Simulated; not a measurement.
## Magnetic state of EuCo2P2 from several starts

Aim: find out whether EuCo2P2 carries moments, and which collinear order costs least.

Program: an electronic-structure code. Level of theory: PBE with U = 6 eV on Eu f; plane-wave spin-polarised DFT, collinear, PAW, self-consistent single point; PAW set soft_1. Results are calculated unless marked as measured.

**What experiment says.**

For EuCo2P2, ThCr2Si2-type body-centred tetragonal (earlier neutron study, 15 K), “NMR studies of the incommensurate helical antiferromagnet EuCo2P2 : determination of the antiferromagnetic propagation vector” (2017, arxiv:1706.06886) quotes earlier work: moment (ordered Eu moment) 6.9 μB [Literature neutron value at 15 K, not the zero-temperature limit].

In doubt: warnings of the run leave room for a lower electronic state (step 4), so energies may not be the lowest and differences between runs may mislead.

## Step 1: Set-up

It takes space group I4/mmm (No. 139, tetragonal). The conventional cell has a = 3.782 Å, b = 3.782 Å, c = 10.870 Å, α = 90.00°, β = 90.00°, γ = 90.00°. Eu has 8 P at 3.12 Å and 8 Co at 3.31 Å nearest. Co has 4 P at 2.19 Å and 4 Co at 2.67 Å and 4 Eu at 3.31 Å nearest. P has 4 Co at 2.19 Å and 4 Eu at 3.12 Å nearest. Farther neighbours are not listed.

Structure file:

```cif
data_structure
_symmetry_space_group_name_H-M 'P 1'
_symmetry_Int_Tables_number 1
_cell_length_a 6.0571
_cell_length_b 6.0571
_cell_length_c 6.0571
_cell_angle_alpha 143.622
_cell_angle_beta 143.622
_cell_angle_gamma 52.393
_cell_volume 77.72
loop_
_atom_site_label
_atom_site_type_symbol
_atom_site_fract_x
_atom_site_fract_y
_atom_site_fract_z
_atom_site_occupancy
Eu1 Eu 0.00000 0.00000 0.00000 1
Co2 Co 0.75000 0.25000 0.50000 1
Co3 Co 0.25000 0.75000 0.50000 1
P4 P 0.64790 0.64790 0.00000 1
P5 P 0.35210 0.35210 0.00000 1
```

## Step 2: Start 1: ferro +++

The first start has every moment pointing the same way.

input.yaml reads:

```yaml
crystal:
  lattice:
    - [-1.8907567861, 1.8907567861, 5.4349555715]
    - [1.8907567861, -1.8907567861, 5.4349555715]
    - [1.8907567861, 1.8907567861, -5.4349555715]
  atoms:
    - { symbol: Eu, position: [0.0, 0.0, 0.0], spin: 7.0 }
    - { symbol: Co, position: [0.75, 0.25, 0.5], spin: 2.0 }
    - { symbol: Co, position: [0.25, 0.75, 0.5], spin: 2.0 }
    - { symbol: P, position: [0.64789882, 0.64789882, 0.0] }
    - { symbol: P, position: [0.35210118, 0.35210118, 0.0] }
magnetization:
  spin_polarized: true
kpoints:
  mp_grid: { grid: [12, 12, 12] }
hamiltonian:
  xc: pbe
  hubbard:
    sites: [{ species: Eu, l: f, u_eff: 6.0 }]
    projectors: ortho-atomic
  pseudopotentials: { kind: paw, paw: { folder: soft_1 } }
scf:
  occupations: { method: fermi_dirac, width: 0.05 }
  lower_state_search: "off"
checkpoint:
  write: ground.run
  compress: false
  write_wavefunctions: false
  write_every: 100000
```

Launch:

```bash
> dft run input.yaml --threads 4 --pin off --max-ram 8192MiB --backend cpu --events-out ev --progress --plain --runs-dir out
```

Numbers of over 12 decimals in the logs are rounded to 6 here.

The log of the run:

```text
basis.fft_grid_basis auto: the FFT boxes are laid along the combinations [[1, 0, 1], [0, 1, 1], [0, 0, 1]] of the cell's own vectors, 3.782, 3.782 and 6.057 Å long. The dense box has 27×27×45 points. Along the cell's own vectors, as sized, it would have 45×45×45, 2.78 times as many. Of the 16 symmetry operations that the crystal satisfies within crystal.symmetry.tolerance (time reversal apart; of a slab, those that k [...]
Engine: dft, x86_64-unknown-linux-gnu
Pseudopotentials: kind: paw
Pseudopotential: Eu, paw, valence charge 17, recommended cutoff 420 eV (normal), soft_1/Eu.paw
Pseudopotential: Co, paw, valence charge 17, recommended cutoff 420 eV (normal), soft_1/Co.paw
Pseudopotential: P, paw, valence charge 5, recommended cutoff 420 eV (normal), soft_1/P.paw
Functional definition: PBE
  parameter kappa = 0.804
  parameter beta = 0.066725
  exchange = pbe_x(kappa = kappa, mu = beta*pi^2/3)
  correlation = pbe_c(beta = beta)
Crystal: 5 atoms, lattice volume = 77.719 Å³
Basis set: ecut = 420 eV, 1503 PW (Γ), FFT grids on a1+a3, a2+a3, a3
Bands: 44, of which v1, the nominal top of the filled ones, is band 31 counted from 1 (30 counted from 0)
Symmetry: 16 space group operations
Space group: I4/mmm (ITA 139), of the structure as read, at distance tolerance 4.3e-5 Å
Magnetic group: BNS 139.531 (UNI 1191), of the structure as read, at distance tolerance 4.3e-5 Å
k-points: 163 of 1728
Non-local potential: Eu, projectors of the file, l = 0: 3, l = 1: 2, l = 2: 2, l = 3: 3
Non-local potential: Co, projectors of the file, l = 0: 3, l = 1: 2, l = 2: 3, l = 3: 1
Non-local potential: P, projectors of the file, l = 0: 2, l = 1: 2, l = 2: 1
PAW form: soft (Blöchl's): semilocal exchange-correlation on the pseudo side does not see the compensation charge
PAW one-centre angular grid: Eu, 590 points (default); XC on 64 Gauss nodes
PAW one-centre angular grid: Co, 590 points (default); XC on 64 Gauss nodes
PAW one-centre angular grid: P, 110 points (default); XC on 64 Gauss nodes
Initial density: superposition of atomic densities (chi_scale 0.1, normalization cell)
Starting moments: Σ|m| = 11 μB on 3 of 5 sites
Initial wavefunctions: pseudopotential atomic-orbital guess
Functional: x = pbe(κ = 0.804, μ = 0.219515), c = pbe(β = 0.066725)
SCF iter   1: F=—  HF=-20532.616282 eV  |F-HF|=—  |Δ(HF+E_count)|=         —  Δρ=2.05e-1 (↑2.05e-1 ↓1.91e-1)  dr2=9.17e0  dr2_m=2.61e1  M=9.003 μB ∫|m|=9.166 μB  β_m=0.30  ethr=3.10e-3  ⟨swp⟩=7.1  Hψ=61749  notcnv=0  defer=22
preconditioner: auto → Kerker (q_TF=auto, 2.620 Å⁻¹)  [metal: Δε(μ)=0.001 eV  Ē_g=10.628 eV  σ=0.050 eV  W_gap=0.00  n_scr=32 (ndim 8)  ℏωp=27.6 eV  f_vac=0.000  D(μ)=2.09/eV (n_scr^D=10)]
spin=Collinear: Kerker preconditioning applied to the charge; magnetization (m = ρ↑ − ρ↓) channel mixes plain (no charge-response kernel on spin).
SCF iter   2: F=—  HF=-20533.556940 eV  |F-HF|=—  |Δ(HF+E_count)|=   9.41e-1  Δρ=1.48e-1 (↑1.48e-1 ↓1.19e-1)  dr2=1.64e0  dr2_m=1.26e1  M=8.896 μB ∫|m|=9.133 μB  β_m=0.30  ethr=3.10e-3  ⟨swp⟩=3.2  Hψ=28391  notcnv=0  defer=1426
SCF iter   3: F=—  HF=-20534.117030 eV  |F-HF|=—  |Δ(HF+E_count)|=   5.60e-1  Δρ=9.56e-2 (↑9.50e-2 ↓9.56e-2)  dr2=1.92e0  dr2_m=6.23e0  M=8.681 μB ∫|m|=8.894 μB  β_m=0.30  ethr=2.69e-3  ⟨swp⟩=3.2  Hψ=23615  notcnv=0  defer=1533
SCF iter   4: F=—  HF=-20534.226989 eV  |F-HF|=—  |Δ(HF+E_count)|=   1.10e-1  Δρ=6.66e-2 (↑6.25e-2 ↓6.66e-2)  dr2=2.76e-1  dr2_m=2.95e0  M=8.573 μB ∫|m|=8.806 μB  β_m=0.30  ethr=2.69e-3  ⟨swp⟩=2.6  Hψ=19756  notcnv=0  defer=1477
SCF iter   5: F=—  HF=-20534.434890 eV  |F-HF|=—  |Δ(HF+E_count)|=   2.08e-1  Δρ=5.84e-2 (↑5.84e-2 ↓4.64e-2)  dr2=1.27e-1  dr2_m=1.94e0  M=8.538 μB ∫|m|=8.782 μB  β_m=0.30  ethr=4.53e-4  ⟨swp⟩=3.6  Hψ=25459  notcnv=0  defer=1492
SCF iter   6: F=—  HF=-20534.508324 eV  |F-HF|=—  |Δ(HF+E_count)|=   7.34e-2  Δρ=3.80e-2 (↑3.80e-2 ↓3.47e-2)  dr2=5.60e-2  dr2_m=9.26e-1  M=8.423 μB ∫|m|=8.661 μB  β_m=0.30  ethr=2.08e-4  ⟨swp⟩=3.5  Hψ=26421  notcnv=0  defer=1488
SCF iter   7: F=—  HF=-20534.569923 eV  |F-HF|=—  |Δ(HF+E_count)|=   6.16e-2  Δρ=2.82e-2 (↑2.55e-2 ↓2.82e-2)  dr2=1.10e-2  dr2_m=5.13e-1  M=8.345 μB ∫|m|=8.570 μB  β_m=0.30  ethr=9.18e-5  ⟨swp⟩=2.9  Hψ=24872  notcnv=0  defer=1480
SCF iter   8: F=—  HF=-20534.603571 eV  |F-HF|=—  |Δ(HF+E_count)|=   3.36e-2  Δρ=2.12e-2 (↑2.10e-2 ↓2.12e-2)  dr2=1.34e-3  dr2_m=3.16e-1  M=8.300 μB ∫|m|=8.517 μB  β_m=0.30  ethr=1.80e-5  ⟨swp⟩=2.1  Hψ=20767  notcnv=0  defer=1472
SCF iter   9: F=—  HF=-20534.626740 eV  |F-HF|=—  |Δ(HF+E_count)|=   2.32e-2  Δρ=1.68e-2 (↑1.47e-2 ↓1.68e-2)  dr2=4.24e-3  dr2_m=1.76e-1  M=8.254 μB ∫|m|=8.460 μB  β_m=0.30  ethr=2.19e-6  ⟨swp⟩=2.9  Hψ=29962  notcnv=0  defer=1469
Mixer restart at iter 9: flushing history
spin-set hold released at iteration 9 (site moments contracting): the magnetisation degrees of freedom join the quasi-Newton model from the next iteration; the mixer history was flushed
SCF iter  10: F=—  HF=-20534.637282 eV  |F-HF|=—  |Δ(HF+E_count)|=   1.05e-2  Δρ=1.32e-2 (↑1.32e-2 ↓1.24e-2)  dr2=4.53e-4  dr2_m=1.16e-1  M=8.225 μB ∫|m|=8.424 μB  β_m=0.58  ethr=2.19e-6  ⟨swp⟩=2.3  Hψ=22628  notcnv=0  defer=1468
SCF iter  11: F=—  HF=-20534.685134 eV  |F-HF|=—  |Δ(HF+E_count)|=   4.79e-2  Δρ=1.07e-2 (↑9.16e-3 ↓1.07e-2)  dr2=2.10e-1  dr2_m=1.42e-2  M=8.085 μB ∫|m|=8.241 μB  β_m=0.46  ethr=7.43e-7  ⟨swp⟩=3.9  Hψ=38633  notcnv=0  defer=1468
SCF iter  12: F=—  HF=-20534.657783 eV  |F-HF|=—  |Δ(HF+E_count)|=   2.74e-2  Δρ=4.21e-3 (↑4.21e-3 ↓1.59e-3)  dr2=6.74e-3  dr2_m=5.25e-3  M=8.081 μB ∫|m|=8.239 μB  β_m=0.65  ethr=7.43e-7  ⟨swp⟩=3.6  Hψ=38097  notcnv=0  defer=1436
SCF iter  13: F=—  HF=-20534.657939 eV  |F-HF|=—  |Δ(HF+E_count)|=   1.56e-4  Δρ=2.50e-3 (↑5.69e-4 ↓2.50e-3)  dr2=2.22e-3  dr2_m=1.63e-3  M=8.077 μB ∫|m|=8.227 μB  β_m=0.78  ethr=7.43e-7  ⟨swp⟩=2.4  Hψ=27801  notcnv=0  defer=1432
SCF iter  14: F=—  HF=-20534.658033 eV  |F-HF|=—  |Δ(HF+E_count)|=   9.36e-5  Δρ=1.18e-3 (↑3.14e-4 ↓1.18e-3)  dr2=6.15e-4  dr2_m=3.50e-4  M=8.060 μB ∫|m|=8.203 μB  β_m=0.89  ethr=7.43e-7  ⟨swp⟩=2.2  Hψ=21355  notcnv=0  defer=1432
SCF iter  15: F=—  HF=-20534.658065 eV  |F-HF|=—  |Δ(HF+E_count)|=   3.24e-5  Δρ=3.53e-4 (↑1.52e-4 ↓3.53e-4)  dr2=1.17e-4  dr2_m=1.85e-5  M=8.051 μB ∫|m|=8.189 μB  β_m=0.74  ethr=7.43e-7  ⟨swp⟩=1.5  Hψ=15855  notcnv=0  defer=1432
SCF iter  16: F=—  HF=-20534.658053 eV  |F-HF|=—  |Δ(HF+E_count)|=   1.24e-5  Δρ=3.54e-5 (↑3.54e-5 ↓3.24e-5)  dr2=7.46e-7  dr2_m=6.64e-7  M=8.048 μB ∫|m|=8.185 μB  β_m=0.85  ethr=1.91e-7  ⟨swp⟩=1.5  Hψ=15623  notcnv=0  defer=1432
SCF iter  17: F=—  HF=-20534.658056 eV  |F-HF|=—  |Δ(HF+E_count)|=   2.71e-6  Δρ=3.31e-5 (↑3.31e-5 ↓2.71e-5)  dr2=2.36e-6  dr2_m=1.10e-8  M=8.048 μB ∫|m|=8.185 μB  β_m=0.90  ethr=1.22e-9  ⟨swp⟩=2.2  Hψ=23339  notcnv=0  defer=1432
SCF iter  18: F=-20534.658055 eV  HF=-20534.658055 eV  |F-HF|=1.14e-8  |Δ(HF+E_count)|=   2.04e-7  Δρ=2.22e-6 (↑2.22e-6 ↓1.72e-6)  dr2=2.01e-8  dr2_m=4.91e-10  M=8.048 μB ∫|m|=8.185 μB  ethr=1.64e-10  ⟨swp⟩=11.9  Hψ=69160  notcnv=0
SCF 1 converged in 18 iterations: F = -20534.658055 eV  dr2 = 2.01e-8
  greatest PAW one-centre occupation: 1.001 electrons in one spin orbital (limit 2), on the Co atom at site 2 (counted from 0), in its partial waves of l = 1
SCF converged after 18 iterations
Magnetization: 8.0477 μB (34.5238 up, 26.4762 down)
Absolute magnetization: 8.1854 μB (∫|ρ↑−ρ↓|, with the PAW one-centre terms)
Spin contamination: 0.0417 ħ² per cell (⟨S²⟩ above its minimum at these occupations)
Per-site moments (μB) at R_I (Å): [(6.894301, 1.287003), (0.467608, 0.904371), (0.467608, 0.904371), (-0.013278, 0.904371), (-0.013278, 0.904371)]
Free energy (F): -20534.658055 eV
Harris-Foulkes:  -20534.658055 eV  (|F-HF|=1.14e-8)
Internal energy: -20534.633222 eV  (E = F + TS)
E sigma→0 (E₀):  -20534.645638 eV
Entropy (-TS):   -0.024834 eV (-4.967 meV/atom)
Fermi energy:    14.274405 eV
--- Per-component energies (eV) ---
  E_band       = -529.650212
  E_kinetic    = 1030.501077
  E_local      = -9638.882395  (includes V_loc(G=0)·N_el)
  E_nonlocal   = 1617.114094
  E_hartree    = 4254.699933
  E_xc         = -482.476476
  E_vxc        = -538.257743  (∫ρ·V_xc dr)
  E_hubbard    = 0.301134  (on-site DFT+U / exact-exchange correction)
  E_vhub       = -20.187002  (the Hubbard potential's part of the band-sum identity)
  E_paw        = -10734.661481  (= ΣΔE_a)
  E_vpaw       = -1489.345750  (= ΣTr[D̂ρ^β])
  E_aug_tail   = -0.000013  (compensation charges beyond the density's cutoff)
  E_ewald      = -6581.229095
  E_smearing   = -0.024834  (= −TS)
  E_closure    = -0.000000  (closes the sum)
  Σ components = -20534.658055   (vs F -20534.658055, Δ=0.00e0)
Occupation matrices written to <dir>
```

The job ended after 25 s (4 threads of Intel Xeon Platinum 8488C (Sapphire Rapids), shared host; peak memory 1.2 GiB; 67 s of CPU time).

In the SCF lines HF is the Harris–Foulkes energy and dr2 the Hartree energy of the density residual, in eV; the loop may stop once dr2 is under the threshold and the program's other checks hold. Hψ counts applications of the Hamiltonian.

Site moment by atom:

```tsv
atom	site moment (μB)
Eu1	6.89
Co2	0.47
Co3	0.47
P4	-0.01
P5	-0.01
```

The run ends ferromagnetic, with moments up to 6.89 μB.

## Step 3: Start 2: antiferro q=(0,1/2,0) +−+−+−

Wavevectors q are in fractions of the reciprocal vectors of the first cell as typed.

Now an order with opposed moments, at the same cutoff and smearing.

The cell is doubled to 10 atoms to hold this order.

input.yaml, the sections that differ from step 2:

```yaml
crystal:
  lattice:
    - [-1.8907567861, 1.8907567861, 5.4349555715]
    - [3.7815135722, -3.7815135722, 10.869911143]
    - [1.8907567861, 1.8907567861, -5.4349555715]
  atoms:
    - { symbol: Eu, position: [0.0, 0.0, 0.0], spin: 7.0 }
    - { symbol: Eu, position: [0.0, 0.5, 0.0], spin: -7.0 }
    - { symbol: Co, position: [0.75, 0.125, 0.5], spin: 2.0 }
    - { symbol: Co, position: [0.75, 0.625, 0.5], spin: -2.0 }
    - { symbol: Co, position: [0.25, 0.375, 0.5], spin: 2.0 }
    - { symbol: Co, position: [0.25, 0.875, 0.5], spin: -2.0 }
    - { symbol: P, position: [0.64789882, 0.32394941, 0.0] }
    - { symbol: P, position: [0.64789882, 0.82394941, 0.0] }
    - { symbol: P, position: [0.35210118, 0.17605059, 0.0] }
    - { symbol: P, position: [0.35210118, 0.67605059, 0.0] }
kpoints:
  mp_grid: { grid: [12, 6, 12] }
# magnetization, hamiltonian, scf, checkpoint: as in step 2
```

The log of the run:

```text
[...]
Crystal: 10 atoms, lattice volume = 155.438 Å³
Basis set: ecut = 420 eV, 3023 PW (Γ), FFT grids on a1+a3, a2+2a3, a3
Bands: 87, of which v1, the nominal top of the filled ones, is band 61 counted from 1 (60 counted from 0)
Symmetry: 2 space group operations
[...]
k-points: 242 of 864 (time reversal used)
[...]
Starting moments: Σ|m| = 22 μB on 6 of 10 sites
Starting magnetic order: antiferromagnet; a translation exchanges its spin sublattices: spin-degenerate at every k-point
[...]
SCF iter   1: F=—  HF=-41065.218266 eV  |F-HF|=—  |Δ(HF+E_count)|=         —  Δρ=1.99e-1 (↑1.99e-1 ↓1.99e-1)  dr2=1.98e1  dr2_m=5.22e1  M=0.000 μB ∫|m|=18.137 μB  β_m=0.30  ethr=3.10e-3  ⟨swp⟩=6.0  Hψ=88120  notcnv=0  defer=278
[...]
SCF iter  29: F=-41069.197555 eV  HF=-41069.197555 eV  |F-HF|=5.15e-8  |Δ(HF+E_count)|=   7.10e-9  Δρ=3.22e-6 (↑3.22e-6 ↓3.22e-6)  dr2=5.79e-8  dr2_m=7.33e-10  M=0.000 μB ∫|m|=14.267 μB  ethr=8.20e-11  ⟨swp⟩=1.9  Hψ=47159  notcnv=0
SCF 1 converged in 29 iterations: F = -41069.197555 eV  dr2 = 5.79e-8
[...]
SCF converged after 29 iterations
Magnetization: 0.0000 μB (61.0000 up, 61.0000 down)
Absolute magnetization: 14.2960 μB (∫|ρ↑−ρ↓|, with the PAW one-centre terms)
[...]
Per-site moments (μB) at R_I (Å): [(6.871835, 1.287003), (-6.871835, 1.287003), (-0.00938748, 0.904371), (0.00938748, 0.904371), (0.00934137, 0.904371), (-0.00934137, 0.904371), (0.00196953, 0.904371), (-0.00196953, 0.904371), (-0.00196917, 0.904371), (0.00196917, 0.904371)]
Free energy (F): -41069.197555 eV
[...]
Internal energy: -41069.098447 eV  (E = F + TS)
E sigma→0 (E₀):  -41069.148001 eV
Entropy (-TS):   -0.099108 eV (-9.911 meV/atom)
Fermi energy:    14.316933 eV
[...]
Occupation matrices written to <dir>
```

The job ended after 2.3 min (4 threads; peak memory 4.4 GiB).

Site moment by atom:

```tsv
atom	site moment (μB)
Eu1	6.87
Eu2	-6.87
Co3	-0.01
Co4	0.01
Co5	0.01
Co6	-0.01
P7	0.00
P8	0.00
P9	0.00
P10	0.00
```

The run ends antiferromagnetic, with moments up to 6.87 μB; some typed moments fell under 0.15 μB, 11.9 meV an atom above the first run in free energy.

## Step 4: Run 3 (antiferro q=(1/2,1/2,1/2) +−+−−+)

The density is converged from the given moments; the state reached depends on that start.

The cell is doubled to 10 atoms to hold this order.

This run holds the same structure in another cell (a 6.057 → 12.114 Å, b 12.114 → 10.870 Å, c 6.057 → 3.782 Å, α 143.6 → 90.0°, β 143.6 → 71.8°, γ 52.4 → 26.2°).

input.yaml, the sections that differ from step 3:

```yaml
crystal:
  lattice:
    - [-3.7815135722, 3.7815135722, 10.869911143]
    - [0.0, 0.0, 10.869911143]
    - [0.0, 3.7815135722, 0.0]
  atoms:
    - { symbol: Eu, position: [0.0, 0.0, 0.0], spin: 7.0 }
    - { symbol: Eu, position: [0.5, 0.0, 0.0], spin: -7.0 }
    - { symbol: Co, position: [0.0, 0.25, 0.5], spin: 2.0 }
    - { symbol: Co, position: [0.5, 0.25, 0.5], spin: -2.0 }
    - { symbol: Co, position: [0.5, 0.75, 0.5], spin: -2.0 }
    - { symbol: Co, position: [0.0, 0.75, 0.5], spin: 2.0 }
    - { symbol: P, position: [0.0, 0.64789882, 0.0] }
    - { symbol: P, position: [0.5, 0.64789882, 0.0] }
    - { symbol: P, position: [0.0, 0.35210118, 0.0] }
    - { symbol: P, position: [0.5, 0.35210118, 0.0] }
kpoints:
  mp_grid: { grid: [6, 12, 12] }
# magnetization, hamiltonian, scf, checkpoint: as in step 3
```

The log of the run:

```text
[...]
Crystal: 10 atoms, lattice volume = 155.438 Å³
Basis set: ecut = 420 eV, 2981 PW (Γ), FFT grids on a1−a2−a3, a2, a3
Bands: 87, of which v1, the nominal top of the filled ones, is band 61 counted from 1 (60 counted from 0)
Symmetry: 8 space group operations
[...]
k-points: 172 of 864
[...]
Starting moments: Σ|m| = 22 μB on 6 of 10 sites
[...]
Free energy (F): -41069.218184 eV
[...]
Internal energy: -41069.119699 eV  (E = F + TS)
E sigma→0 (E₀):  -41069.168942 eV
Entropy (-TS):   -0.098485 eV (-9.848 meV/atom)
Fermi energy:    14.311149 eV
[...]
Occupation matrices written to <dir>
[key lines of the parts left out:]
SCF converged after 28 iterations
Magnetization: 0.0002 μB (61.0001 up, 60.9999 down)
```

Wall time 2.1 min (4 threads); peak memory 3.7 GiB; 8 min of CPU time.

Site moment by atom:

```tsv
atom	site moment (μB)
Eu1	6.88
Eu2	-6.88
Co3	0.00
Co4	0.00
Co5	0.00
Co6	0.00
P7	0.02
P8	-0.02
P9	0.02
P10	-0.02
```

The run ends antiferromagnetic, with moments up to 6.88 μB; some typed moments fell under 0.15 μB, 9.79 meV an atom above the first run in free energy.

## Step 5: Start 4: antiferro q=(0,0,1/2) +−+−−+

A self-consistent run from these starting moments shows which magnetic state they lead to.

The cell is doubled to 10 atoms to hold this order.

This run holds the same structure in another cell (a 12.114 → 6.057 Å, b 10.870 → 6.057 Å, c 3.782 → 12.114 Å, α 90.0 → 143.6°, β 71.8 → 143.6°, γ 26.2 → 52.4°).

input.yaml, the sections that differ from step 4:

```yaml
crystal:
  lattice:
    - [-1.8907567861, 1.8907567861, 5.4349555715]
    - [1.8907567861, -1.8907567861, 5.4349555715]
    - [3.7815135722, 3.7815135722, -10.869911143]
  atoms:
    - { symbol: Eu, position: [0.0, 0.0, 0.0], spin: 7.0 }
    - { symbol: Eu, position: [0.0, 0.0, 0.5], spin: -7.0 }
    - { symbol: Co, position: [0.75, 0.25, 0.25], spin: 2.0 }
    - { symbol: Co, position: [0.75, 0.25, 0.75], spin: -2.0 }
    - { symbol: Co, position: [0.25, 0.75, 0.25], spin: -2.0 }
    - { symbol: Co, position: [0.25, 0.75, 0.75], spin: 2.0 }
    - { symbol: P, position: [0.64789882, 0.64789882, 0.0] }
    - { symbol: P, position: [0.64789882, 0.64789882, 0.5] }
    - { symbol: P, position: [0.35210118, 0.35210118, 0.0] }
    - { symbol: P, position: [0.35210118, 0.35210118, 0.5] }
kpoints:
  mp_grid: { grid: [12, 12, 6] }
# magnetization, hamiltonian, scf, checkpoint: as in step 4
```

The log of the run:

```text
[...]
Crystal: 10 atoms, lattice volume = 155.438 Å³
Basis set: ecut = 420 eV, 3023 PW (Γ), FFT grids on a1+a2+a3, a2, −a1+a2
Bands: 87, of which v1, the nominal top of the filled ones, is band 61 counted from 1 (60 counted from 0)
Symmetry: 4 space group operations
[...]
k-points: 260 of 864
[...]
Starting moments: Σ|m| = 22 μB on 6 of 10 sites
[...]
Free energy (F): -41069.216968 eV
[...]
Internal energy: -41069.143656 eV  (E = F + TS)
E sigma→0 (E₀):  -41069.180312 eV
Entropy (-TS):   -0.073312 eV (-7.331 meV/atom)
Fermi energy:    14.313897 eV
[...]
Occupation matrices written to <dir>
[key lines of the parts left out:]
SCF converged after 20 iterations
Magnetization: 0.0000 μB (61.0000 up, 61.0000 down)
```

Elapsed: 74 s, on 4 threads; peak memory 4.7 GiB; 4.8 min of CPU time.

The run ends antiferromagnetic, with moments up to 6.87 μB, 9.91 meV an atom above the first run in free energy.

(Part 1 of 2 ends here.)

[Logs and program files are shortened in this print: banners, set-up blocks, solver, clock and traceback lines can be left out without a mark of their own.]

[Logs are printed without paths, hosts, clocks, repeated set-up lines and the standing remarks that a program may print on its own settings, such as how far it seeks lower states.]

[Hosts, paths, dates, database ids (printed as entryN), source tags and the programs' standing remarks are cut or masked in the printed files.]

[Where a cell is said to come from a database of computed structures, the database is the Materials Project.]
